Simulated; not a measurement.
Records of electronic-structure calculations.

```xyz
4
Lattice="-3.624 -6.862 3.624 -3.624 -3.624 6.862 -6.862 -3.624 3.624" Properties=species:S:1:pos:R:3 pbc="T T T" subject="KNdTe2 (R-3m): Hubbard U and Hund's J by constrained RPA" method="DFT, LDA, plane waves, PAW (and 1 further level or step)" program="unnamed code" settings_of_one_run="cutoff 420 eV, 8×8×8 k-mesh, smearing width 0.08 eV, default PAW, coordination {"Nd": "octahedral"}, magnetic state non-magnetic by constraint, PAW set soft 2" cost="2 runs, 25 min in all on 4 threads of Arm Neoverse V1, shared host (the runs of this entry)" notes="This run has no spin polarisation, although Nd can carry a moment. The cell and positions come from the Crystallography Open Database and are kept as given unless a step says otherwise. Limits: no spin polarisation; no spin-orbit coupling. The bands cross the Fermi level under this constraint, which need not be the crystal’s state: magnetic order, correlation or a lattice distortion may open a gap." nd_f="U 3.31 eV, U′ 2.31 eV, J 0.49 eV, bare V 24.4 eV" method="constrained RPA on non-magnetic LDA, 4×4×4 mesh, static"
K    -7.055   -7.055    7.055
Nd    0.000    0.000    0.000
Te   -3.690   -3.690    3.690
Te  -10.419  -10.419   10.419
```

[Paths, hosts, dates, memory and timing lines, banners, echoed tables and standing remarks are left out of the program output.]

[Logs are printed without paths, hosts, clocks, repeated set-up lines and the standing remarks that a program may print on its own settings, such as how far it seeks lower states.]

[Runs of the session that timed out or met a known fault of the program may be left out.]

[Hosts, paths, dates, database ids (printed as entryN), source tags and the programs' standing remarks are cut or masked in the printed files.]
